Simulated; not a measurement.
# SmZn (P4/mmm): phonon inputs changed

Which inputs matter for the phonons of SmZn (P4/mmm), and which break the run?

Calculated with an electronic-structure code; DFT PBEsol, scalar-relativistic, plane waves, PAW.

In doubt: a part-filled 4f shell, where there is one, can sit in one of many states, so energies may not be the lowest and differences between runs may mislead; derivatives with an open 4f shell can jump between states, which bears on forces and vibrations.

## (1) Set-up

The structure is tetragonal, space group P4/mmm (No. 123). Conventional cell: a = 3.603 Å, b = 3.603 Å, c = 3.661 Å, α = 90.00°, β = 90.00°, γ = 90.00°. Sm has 8 Zn at 3.14 Å nearest. Nearest to Zn lie 8 Sm at 3.14 Å. Farther neighbours are not listed.

Coordinates:

```cif
data_structure
_symmetry_space_group_name_H-M 'P 1'
_symmetry_Int_Tables_number 1
_cell_length_a 3.6028
_cell_length_b 3.6028
_cell_length_c 7.3220
_cell_angle_alpha 90.000
_cell_angle_beta 90.000
_cell_angle_gamma 90.000
_cell_volume 95.04
loop_
_atom_site_label
_atom_site_type_symbol
_atom_site_fract_x
_atom_site_fract_y
_atom_site_fract_z
_atom_site_occupancy
Sm1 Sm 0.00000 0.00000 0.00000 1
Sm2 Sm 0.00000 0.00000 0.50000 1
Zn3 Zn 0.50000 0.50000 0.25000 1
Zn4 Zn 0.50000 0.50000 0.75000 1
```

## (2) Zone-centre response

The cell comes from relaxations at this level that are not shown. The zone centre comes first: it holds the modes that light can see, as far as symmetry allows. No field response is asked, since the mesh shows no gap.

input.yaml reads:

```yaml
crystal:
  lattice:
    - [3.6028211507, 0.0, 0.0]
    - [0.0, 3.6028211507, 0.0]
    - [0.0, 0.0, 7.3219626529]
  atoms:
    - { symbol: Sm, position: [0.0, 0.0, 0.0], spin: 6.23 }
    - { symbol: Sm, position: [0.0, 0.0, 0.5], spin: -6.23 }
    - { symbol: Zn, position: [0.5, 0.5, 0.25] }
    - { symbol: Zn, position: [0.5, 0.5, 0.75] }
kpoints:
  mp_grid: { grid: [12, 12, 6] }
hamiltonian:
  xc: pbesol
scf:
  occupations: { method: gaussian, width: 0.15 }
output:
  eigenvalues: true
  populations: true
magnetization:
  spin_polarized: true
phonons:
  method: dfpt
```

Launch:

```console
$ dft run input.yaml --threads 8 --pin off --max-ram 14336MiB --backend cpu --events-out ev --progress --plain --runs-dir out
```

Numbers of over 12 decimals in the logs are rounded to 6 here.

The program printed:

```text
Warning: where an SCF of this run starts from atoms to list the orders of its open shells, Sm (site 0, from 0) starts with 5.22 μB on its 4f shell and 0.78 μB on its 5d shell, in the place of the 6.23 μB that the deck gives it: its open shells can hold no more by Hund's first rule. To start from spheres of the given moment, type scf.initial_density.shell_occupations: []
Warning: where an SCF of this run starts from atoms to list the orders of its open shells, Sm (site 1, from 0) starts with -5.22 μB on its 4f shell and -0.78 μB on its 5d shell, in the place of the -6.23 μB that the deck gives it: its open shells can hold no more by Hund's first rule. To start from spheres of the given moment, type scf.initial_density.shell_occupations: []
Sm: projections on atomic orbitals take those of the free atom [Kr 4d10] 4f6 5s2 5p6 5d0 6s2, of charge +0.00 (hamiltonian.pseudopotentials.projection_atoms); the dataset's partial waves leave at most 1.0e-3 of an orbital's norm unspanned inside its sphere
zone centre: on kpoints.mp_grid the ground state, and the responses unless they are solved on pairs of k-points, stand on 196 of the mesh's 864 k-points, reduced under 4 symmetry operations, with k and −k counted as one. Each operation leaves every solved displacement unchanged or reverses it
Engine: dft, x86_64-unknown-linux-gnu
Pseudopotentials: kind: paw
Pseudopotential: Sm, paw, valence charge 16, recommended cutoff 420 eV (normal), Sm.paw
Pseudopotential: Zn, paw, valence charge 12, recommended cutoff 420 eV (normal), Zn.paw
Functional definition: PBEsol
  exchange = pbesol_x
  correlation = pbesol_c
Crystal: 4 atoms, lattice volume = 95.041 Å³
Basis set: ecut = 420 eV, 1849 PW (Γ), exchange–correlation on 50×50×100 points (8 copies of the dense FFT grid, shifted against one another)
Bands: 42, of which v1, the nominal top of the filled ones, is band 28 counted from 1 (27 counted from 0)
Symmetry: 16 space group operations
Space group: P4/mmm (ITA 123), of the structure as read, at distance tolerance 4.6e-5 Å
Magnetic group: BNS 123.348 (UNI 1008), of the structure as read, at distance tolerance 4.6e-5 Å
k-points: 112 of 864
Non-local potential: Sm, projectors of the file, l = 0: 3, l = 1: 2, l = 2: 2, l = 3: 3
Non-local potential: Zn, projectors of the file, l = 0: 2, l = 1: 2, l = 2: 3, l = 3: 1
PAW form: soft (Blöchl's): semilocal exchange-correlation on the pseudo side does not see the compensation charge
PAW frozen core: Sm, regenerated for the run's functional, and the local potential with it (the file was generated under x = pbe(κ = 0.804, μ = 0.219515), c = pbe(β = 0.066725))
PAW frozen core: Zn, regenerated for the run's functional, and the local potential with it (the file was generated under x = pbe(κ = 0.804, μ = 0.219515), c = pbe(β = 0.066725))
PAW one-centre angular grid: Sm, 590 points (default); XC on 64 Gauss nodes
PAW one-centre angular grid: Zn, 590 points (default); XC on 64 Gauss nodes
Initial density: superposition of atomic densities (chi_scale 0.1, normalization cell)
Starting moments: Σ|m| = 12.46 μB on 2 of 4 sites
Starting magnetic order: antiferromagnet; a translation exchanges its spin sublattices: spin-degenerate at every k-point
Initial wavefunctions: pseudopotential atomic-orbital guess
Functional: x = pbesol(κ = 0.804, μ = 0.123457), c = pbesol(β = 0.046)
SCF 1 converged in 13 iterations: F = -22852.459483 eV  dr2 = 9.91e-9
  greatest PAW one-centre occupation: 0.991 electrons in one spin orbital (limit 2), on the Sm atom at site 1 (counted from 0), in its partial waves of l = 0
a single point of the input's cell can leave the moments in the input for a lower state (scf.lower_state_search): this run first made a single point of its cell. This run's own SCFs start from the density of the state that the single point found, with the moments in the input. The single point stayed on the moments in the input.
k-points: 196 of 864 (irreducible under 4 space group operations, time reversal used)
Initial density: read from a saved state, or passed on in memory by an earlier SCF of this step, an earlier step, the calling program or the single point that the run made first
Stability of the state it starts from, as read at its close in the collinear treatment: not read negative (Ritz values of 1 − χ₀K, real part plus size of imaginary part, from 0.60 to 0.65, by its mixing steps under the symmetry group of the SCF that read it); its run was given moments
Starting moments: Σ|m| = 12.46 μB on 2 of 4 sites; this step starts from the density that it was given
iter 1 solved again at ethr=5.46e-8 eV; its pass at ethr=3.10e-3 eV (dr2=3.06e-5 eV) is discarded
SCF iter   1: F=—  HF=-22852.459483 eV  |F-HF|=—  |Δ(HF+E_count)|=         —  Δρ=7.27e-7 (↑7.27e-7 ↓7.27e-7)  dr2=3.34e-9  dr2_m=4.96e-11  M=0.000 μB ∫|m|=11.891 μB  β_m=0.65  ethr=5.46e-8  ⟨swp⟩=4.0  Hψ=57499  notcnv=0
eigensolver tolerance schedule: the retry pair's looser diagonalisation over-reported the residual by 9168.08 of it (diagonalisation noise at 0.19 of the residual, at the tolerance the schedule requests for it); recorded, not acted on — ethr = c·dr2/N_el stays at c = 1.0e-1
preconditioner: auto → Kerker (q_TF=auto, 2.498 Å⁻¹)  [metal: Δε(μ)=0.002 eV  Ē_g=9.992 eV  σ=0.150 eV  W_gap=0.01  n_scr=28 (ndim 8)  ℏωp=27.5 eV  f_vac=0.000  D(μ)=15.06/eV (n_scr^D=240)]
spin=Collinear: Kerker preconditioning applied to the charge; magnetization (m = ρ↑ − ρ↓) channel mixes plain (no charge-response kernel on spin).
SCF iter   2: F=—  HF=-22852.459483 eV  |F-HF|=—  |Δ(HF+E_count)|=   3.38e-8  Δρ=4.55e-7 (↑4.55e-7 ↓4.55e-7)  dr2=1.40e-9  dr2_m=1.40e-11  M=0.000 μB ∫|m|=11.891 μB  β_m=0.65  ethr=5.96e-12  ⟨swp⟩=3.3  Hψ=18796  notcnv=0
SCF iter   3: F=—  HF=-22852.459483 eV  |F-HF|=—  |Δ(HF+E_count)|=  7.28e-11  Δρ=3.98e-7 (↑3.98e-7 ↓3.98e-7)  dr2=4.81e-10  dr2_m=3.30e-11  M=0.000 μB ∫|m|=11.891 μB  β_m=0.55  ethr=2.50e-12  ⟨swp⟩=2.0  Hψ=12304  notcnv=0
SCF iter   4: F=—  HF=-22852.459483 eV  |F-HF|=—  |Δ(HF+E_count)|=  8.73e-11  Δρ=1.10e-7 (↑1.10e-7 ↓1.10e-7)  dr2=3.13e-11  dr2_m=3.57e-12  M=0.000 μB ∫|m|=11.891 μB  β_m=0.77  ethr=1.00e-12  ⟨swp⟩=2.0  Hψ=12268  notcnv=0
SCF iter   5: F=—  HF=-22852.459483 eV  |F-HF|=—  |Δ(HF+E_count)|=  3.64e-12  Δρ=5.95e-8 (↑5.95e-8 ↓5.95e-8)  dr2=8.10e-12  dr2_m=2.10e-13  M=0.000 μB ∫|m|=11.891 μB  β_m=0.74  ethr=1.00e-12  ⟨swp⟩=1.0  Hψ=8232  notcnv=0
SCF iter   6: F=—  HF=-22852.459483 eV  |F-HF|=—  |Δ(HF+E_count)|=  3.64e-12  Δρ=1.83e-8 (↑1.83e-8 ↓1.83e-8)  dr2=1.62e-12  dr2_m=5.05e-14  M=0.000 μB ∫|m|=11.891 μB  β_m=0.81  ethr=1.00e-12  ⟨swp⟩=1.0  Hψ=8232  notcnv=0
SCF iter   7: F=—  HF=-22852.459483 eV  |F-HF|=—  |Δ(HF+E_count)|=    0.00e0  Δρ=9.37e-9 (↑9.37e-9 ↓9.37e-9)  dr2=3.77e-13  dr2_m=2.33e-14  M=0.000 μB ∫|m|=11.891 μB  β_m=0.91  ethr=1.00e-12  ⟨swp⟩=1.0  Hψ=8233  notcnv=0
SCF iter   8: F=-22852.459483 eV  HF=-22852.459483 eV  |F-HF|=0.00e0  |Δ(HF+E_count)|=    0.00e0  Δρ=8.37e-9 (↑8.37e-9 ↓8.37e-9)  dr2=1.61e-13  dr2_m=2.46e-14  M=0.000 μB ∫|m|=11.891 μB  ethr=1.00e-12  ⟨swp⟩=4.1  Hψ=30009  notcnv=0
SCF 2 converged in 8 iterations: F = -22852.459483 eV  dr2 = 1.61e-13
DFPT response loops at Γ: preconditioner auto → Kerker (q_TF=auto, 2.498 Å⁻¹) (partly filled bands, converged f_vac=0.000); β = 1.00, the filter's whole step (`scf.mixing.beta` (0.30) is not read by the response loops under this deck's `scf.mixing.preconditioner`; to damp them name `kerker` or `kerker_dos`, under which they read `scf.mixing.beta`, and type it under 1.00, their step now; both keys bind the ground state too); Broyden in place of MSR1
SCF converged after 8 iterations
Magnetization: 0.0000 μB (28.0000 up, 28.0000 down)
Absolute magnetization: 11.9013 μB (∫|ρ↑−ρ↓|, with the PAW one-centre terms)
Spin contamination: 5.5324 ħ² per cell (⟨S²⟩ above its minimum at these occupations)
Per-site moments (μB) at R_I (Å): [(5.659457, 1.294018), (-5.659457, 1.294018), (1.1073668203549816e-15, 1.294018), (-1.1788022039310987e-15, 1.294018)]
Free energy (F): -22852.459483 eV
Harris-Foulkes:  -22852.459483 eV  (|F-HF|=0.00e0)
Internal energy: -22852.290004 eV  (E = F + TS)
E sigma→0 (E₀):  -22852.374743 eV
Entropy (-TS):   -0.169479 eV (-42.370 meV/atom)
Fermi energy:    11.573814 eV
--- Per-component energies (eV) ---
  E_band       = 107.591876
  E_kinetic    = 934.217696
  E_local      = -6107.898561  (includes V_loc(G=0)·N_el)
  E_nonlocal   = 2026.048846
  E_hartree    = 2478.532216
  E_xc         = -623.213257
  E_vxc        = -491.311030  (∫ρ·V_xc dr)
  E_paw        = -15826.546783  (= ΣΔE_a)
  E_vpaw       = -1210.528798  (= ΣTr[D̂ρ^β])
  E_aug_tail   = -0.000692  (compensation charges beyond the density's cutoff)
  E_ewald      = -5736.047694
  E_core_change = 2.618226  (= ΣΔE_core)
  E_smearing   = -0.169479  (= −TS)
  E_closure    = 0.000000  (closes the sum)
  Σ components = -22852.459483   (vs F -22852.459483, Δ=0.00e0)
--- Band table (eV; the first three rows and the last of 392) ---
  k-point 0 ↑: bands = [... 24 lower, 11.3023, 11.4033, 11.4903, 11.4903, 11.6801, 11.9146, 12.7306, 13.4628, ... 10 higher]
  k-point 1 ↑: bands = [... 24 lower, 11.3002, 11.4017, 11.4890, 11.4890, 11.6912, 11.9098, 12.7093, 13.5583, ... 10 higher]
  k-point 2 ↑: bands = [... 24 lower, 11.2962, 11.3988, 11.4865, 11.4865, 11.7140, 11.7818, 12.6661, 13.8105, ... 10 higher]
  k-point 195 ↓: bands = [... 24 lower, 11.0263, 11.2568, 11.2568, 11.3517, 11.6015, 11.7145, 11.7145, 13.2534, ... 10 higher]
--- Phonons (Γ-DFPT): 6 representative perturbations + reference, on 196 of 864 k-points (Σ response iterations 41) ---
  k mesh reduced under 4 symmetry operations, with k and −k counted as one. Each operation leaves every solved displacement unchanged or reverses it
  ASR residual: 5.097e-5 → 0.000e0 eV/Å²; symmetrization residual: 1.627e-6 eV/Å²
  ASR residual per site (eV/Å²): 1.04e-5 5.10e-5 4.39e-6 4.39e-6
  Γ frequencies (cm⁻¹): 0.00 0.00 0.00 77.29 77.29 95.70 96.48 116.70 116.70 132.87 132.87 135.09
  non-analytic LO–TO correction: not included (Born effective charges unavailable; polar crystals: no LO–TO splitting at Γ)
--- Löwdin populations: 4 sites ---
  site symbol       q [e]    m [muB]
     0     Sm     16.9060     6.0090
     1     Sm     16.9060    -6.0090
     2     Zn     10.8996    -0.0000
     3     Zn     10.8996    -0.0000
  spilling = 0.006943 (of n_electrons = 56.000000)
```

The job ended after 3.6 min (8 threads of Intel Xeon Platinum 8259CL at 2.50GHz (Skylake/Cascade Lake), shared host; peak memory 4.2 GiB; 25 min of CPU time).

The column dr2 measures how far the density is from self-consistency, as an energy; F and HF (Harris–Foulkes) agree once it is small.

This step gave:

| Item | Value |
| --- | --- |
| absolute magnetization | 11.90 μB |
| site moments | 5.659, -5.659, 1.11e-15, -1.18e-15 μB |
| volume per atom | 23.76 Å³ |
| gap on the k-mesh | 0 eV |
| sum-rule residual before enforcement | 5.10e-5 eV/Å² |
| highest optical mode at the zone centre (no LO-TO term) | 135.1 cm⁻¹ |
| lowest optical zone-centre mode | 77.29 cm⁻¹ |

Patterns of degenerate modes are one choice out of their space. Modes at Γ, with each element's share of the kinetic energy:

```tsv
mode	frequency (cm⁻¹)	Sm %	Zn %
1	0.0	70	30
2	0.0	70	30
3	0.0	70	30
4	77.3	100	0
5	77.3	100	0
6	95.7	100	0
7	96.5	0	100
8	116.7	0	100
9	116.7	0	100
10	132.9	30	70
11	132.9	30	70
12	135.1	30	70
```

Displacements in mode 5 (77.3 cm⁻¹), the largest set to 1:
```
Sm1  0.00 -1.00  0.00
Sm2  0.00  1.00  0.00
Zn3  0.00  0.00  0.00
Zn4  0.00  0.00  0.00
```

Displacements in mode 12 (135.1 cm⁻¹), the largest set to 1:
```
Sm1  0.00  0.00 -0.43
Sm2  0.00  0.00 -0.43
Zn3  0.00  0.00  1.00
Zn4  0.00  0.00  1.00
```

Before it was imposed, the acoustic sum rule was missed by 5.1e-5 eV/Å². Small misses are needed for a sound result but don't prove that mesh and cutoff are converged. The lowest optical mode is real, 77.3 cm⁻¹.

## (3) Phonons on a q mesh

The mesh has a single point along some directions, so zone-edge points there are not solved. Linear response on a 2×2×1 q mesh gives force constants as far as a supercell of that size would.

Edit input.yaml of step 2 so:

```diff
@@ -23 +23,9 @@
   method: dfpt
+  qmesh: [2, 2, 1]
+  temperatures: { t_max: 1000, t_step: 50 }
+  qpath:
+    path:
+      - [[0.0, 0.0, 0.0], [0.0, 0.5, 0.0], [0.5, 0.5, 0.0], [0.0, 0.0, 0.0], [0.0, 0.0, 1.0], [0.0, 0.5, 1.0], [0.5, 0.5, 1.0], [0.0, 0.0, 1.0]]
+      - [[0.0, 0.5, 0.0], [0.0, 0.5, 1.0]]
+      - [[0.5, 0.5, 0.0], [0.5, 0.5, 1.0]]
+    npoints: 10
```

The program printed:

```text
[...]
Crystal: 4 atoms, lattice volume = 95.041 Å³
Basis set: ecut = 420 eV, 1849 PW (Γ), exchange–correlation on 50×50×100 points (8 copies of the dense FFT grid, shifted against one another)
Bands: 42, of which v1, the nominal top of the filled ones, is band 28 counted from 1 (27 counted from 0)
Symmetry: 16 space group operations
[...]
k-points: 112 of 864
[...]
Starting moments: Σ|m| = 12.46 μB on 2 of 4 sites
[...]
SCF 1 converged in 13 iterations: F = -22852.459483 eV  dr2 = 9.91e-9
[...]
SCF iter   6: F=-22852.459483 eV  HF=-22852.459483 eV  |F-HF|=3.64e-12  |Δ(HF+E_count)|=    0.00e0  Δρ=3.23e-8 (↑3.23e-8 ↓3.23e-8)  dr2=1.23e-12  dr2_m=4.06e-13  M=0.000 μB ∫|m|=11.891 μB  ethr=1.00e-12  ⟨swp⟩=4.9  Hψ=20304  notcnv=0
SCF 2 converged in 6 iterations: F = -22852.459483 eV  dr2 = 1.23e-12
phonons: the bands overlap, so this run is a metal and interpolates without the dipole-dipole term. If the crystal is really an insulator or semiconductor, its LO-TO splitting is missing
NSCF: frozen V_eff on 112 k-points
WARN: eigensolver did not converge in 10 slots of this pass, the one above among them; of largest residual over every band (σ=↑ k=98): 1 band(s) unlocked (lowest unlocked band 41, counted from 0; max residual 1.63e-3 eV among the unlocked bands, 1.63e-3 eV over every band); of lowest unlocked band (σ=↑ k=48): band 41
[...]
DFPT response loops at q = (0, 0, 0) (fractional): preconditioner auto → Kerker (q_TF=auto, 2.498 Å⁻¹) (partly filled bands, converged f_vac=0.000); β = 1.00, the filter's whole step (`scf.mixing.beta` (0.30) is not read by the response loops under this deck's `scf.mixing.preconditioner`; to damp them name `kerker` or `kerker_dos`, under which they read `scf.mixing.beta`, and type it under 1.00, their step now; both keys bind the ground state too); Broyden in place of MSR1
[...]
SCF converged after 6 iterations
Magnetization: 0.0000 μB (28.0000 up, 28.0000 down)
Absolute magnetization: 11.9013 μB (∫|ρ↑−ρ↓|, with the PAW one-centre terms)
[...]
Per-site moments (μB) at R_I (Å): [(5.659457, 1.294018), (-5.659457, 1.294018), (9.046591196044505e-16, 1.294018), (-9.838437362649502e-16, 1.294018)]
Free energy (F): -22852.459483 eV
[...]
Internal energy: -22852.290004 eV  (E = F + TS)
E sigma→0 (E₀):  -22852.374743 eV
Entropy (-TS):   -0.169479 eV (-42.370 meV/atom)
Fermi energy:    11.573814 eV
[...]
--- Band table (eV; the first three rows and the last of 224) ---
  k-point 0 ↑: bands = [... 24 lower, 11.3023, 11.4033, 11.4903, 11.4903, 11.6801, 11.9146, 12.7306, 13.4628, ... 10 higher]
  k-point 1 ↑: bands = [... 24 lower, 11.3002, 11.4017, 11.4890, 11.4890, 11.6912, 11.9098, 12.7093, 13.5583, ... 10 higher]
  k-point 2 ↑: bands = [... 24 lower, 11.2962, 11.3988, 11.4865, 11.4865, 11.7140, 11.7818, 12.6661, 13.8105, ... 10 higher]
  k-point 111 ↓: bands = [... 24 lower, 11.0263, 11.2568, 11.2568, 11.3517, 11.6015, 11.7145, 11.7145, 13.2534, ... 10 higher]
--- Phonons (Γ-DFPT): 6 representative perturbations + reference (Σ response iterations 21) ---
  ASR residual: 3.886e-5 → 0.000e0 eV/Å²; symmetrization residual: 1.671e-6 eV/Å²
  ASR residual per site (eV/Å²): 3.89e-5 1.13e-5 2.78e-6 2.78e-6
[...]
--- Phonons (arbitrary-q DFPT): 3 irreducible q on the 2×2×1 mesh ---
  q = [0.0000, 0.0000, 0.0000] (star 1, of the zone-centre solve; hermiticity 8.23e-7, symmetrization 1.56e-12): -0.00 -0.00 -0.00 77.29 77.29 95.70 96.48 116.70 116.70 132.87 132.87 135.09
  q = [0.0000, -0.5000, 0.0000] (star 2, 9 solved perturbations on 196 of 864 k-point pairs; hermiticity 2.25e-6, symmetrization 9.70e-14): 28.27 28.38 65.00 76.44 76.60 93.87 95.40 117.34 117.85 119.82 120.08 121.51
  q = [-0.5000, -0.5000, 0.0000] (star 1, 6 solved perturbations in 924 linear systems a pass and spin channel, the states on 196 of 864 k-point pairs; hermiticity 2.43e-6, symmetrization 1.68e-11): 28.28 28.28 64.09 94.34 94.42 94.42 98.10 101.03 101.03 119.63 120.09 120.09
  sum rule: each row above includes the acoustic sum rule's correction from the zone centre's row sums; it moved no ω² by more than (0.27 cm⁻¹)²
  mesh force constants: q→R imaginary residual 9.98e-18; ASR residual 3.886e-5 → 0.000e0 eV/Å²; symmetrization residual 1.776e-15 eV/Å²
  interpolated dispersion: 93 rows × 12 modes
  density of states and harmonic sums: on the 18×18×9 q-mesh, interpolated from the force constants of a 2×2×1 supercell (no non-analytic term)
  largest difference from the sums on the solved wave vectors: F 1.49e-1 eV, S 2.13e-4 and C_V 6.45e-5 eV/K
  zero-point energy: 0.066763 eV/cell   skipped modes (ω ≤ 0): 3   left out of the sums: 8.57e-5 of the cell's modes: C_V's classical limit lies that fraction below 3 k_B per atom; for a crystal, a wire or a layer, F and S can be off by more, and a phonons.interpolated_qmesh denser along its periods is the remedy for the sampling
--- Löwdin populations: 4 sites ---
  site symbol       q [e]    m [muB]
     0     Sm     16.9060     6.0090
     1     Sm     16.9060    -6.0090
     2     Zn     10.8996    -0.0000
     3     Zn     10.8996    -0.0000
  spilling = 0.006943 (of n_electrons = 56.000000)
```

Run time: 6.6 min. Hardware: 8 threads; peak memory 4.6 GiB.

This step gave:

```yaml
site_moments: 5.659, -5.659, 9.05e-16, -9.84e-16 μB
sum_rule_residual_before_enforcement: 3.89e-5 eV/Å²
lowest_mode_on_the_q_mesh_acoustic_modes_at_gamma_apart: 28.27 cm⁻¹
highest_frequency_at_a_solved_wavevector_no_lo_to_term_at_gamma: 135.1 cm⁻¹
```

Frequencies (cm⁻¹) solved at each irreducible wavevector; negative means imaginary. Frequencies by wavevector, by row:

```tsv
q in reciprocal lattice units	star	mode 1	mode 2	mode 3	mode 4	mode 10	mode 11	mode 12
0 0 0	1	0	0	0	77.3	132.9	132.9	135.1
0 -0.5 0	2	28.3	28.4	65	76.4	119.8	120.1	121.5
-0.5 -0.5 0	1	28.3	28.3	64.1	94.3	119.6	120.1	120.1
```

Symmetry leaves 3 wavevectors to solve. The lowest mode among them, the acoustic zeros apart, lies at q = (0, -0.5, 0) and is real, 28.3 cm⁻¹.

(Part 1 of 2 ends here.)

[Logs are printed without paths, hosts, clocks, repeated set-up lines and the standing remarks that a program may print on its own settings, such as how far it seeks lower states.]

[Hosts, paths, dates, database ids (printed as entryN), source tags and the programs' standing remarks are cut or masked in the printed files.]
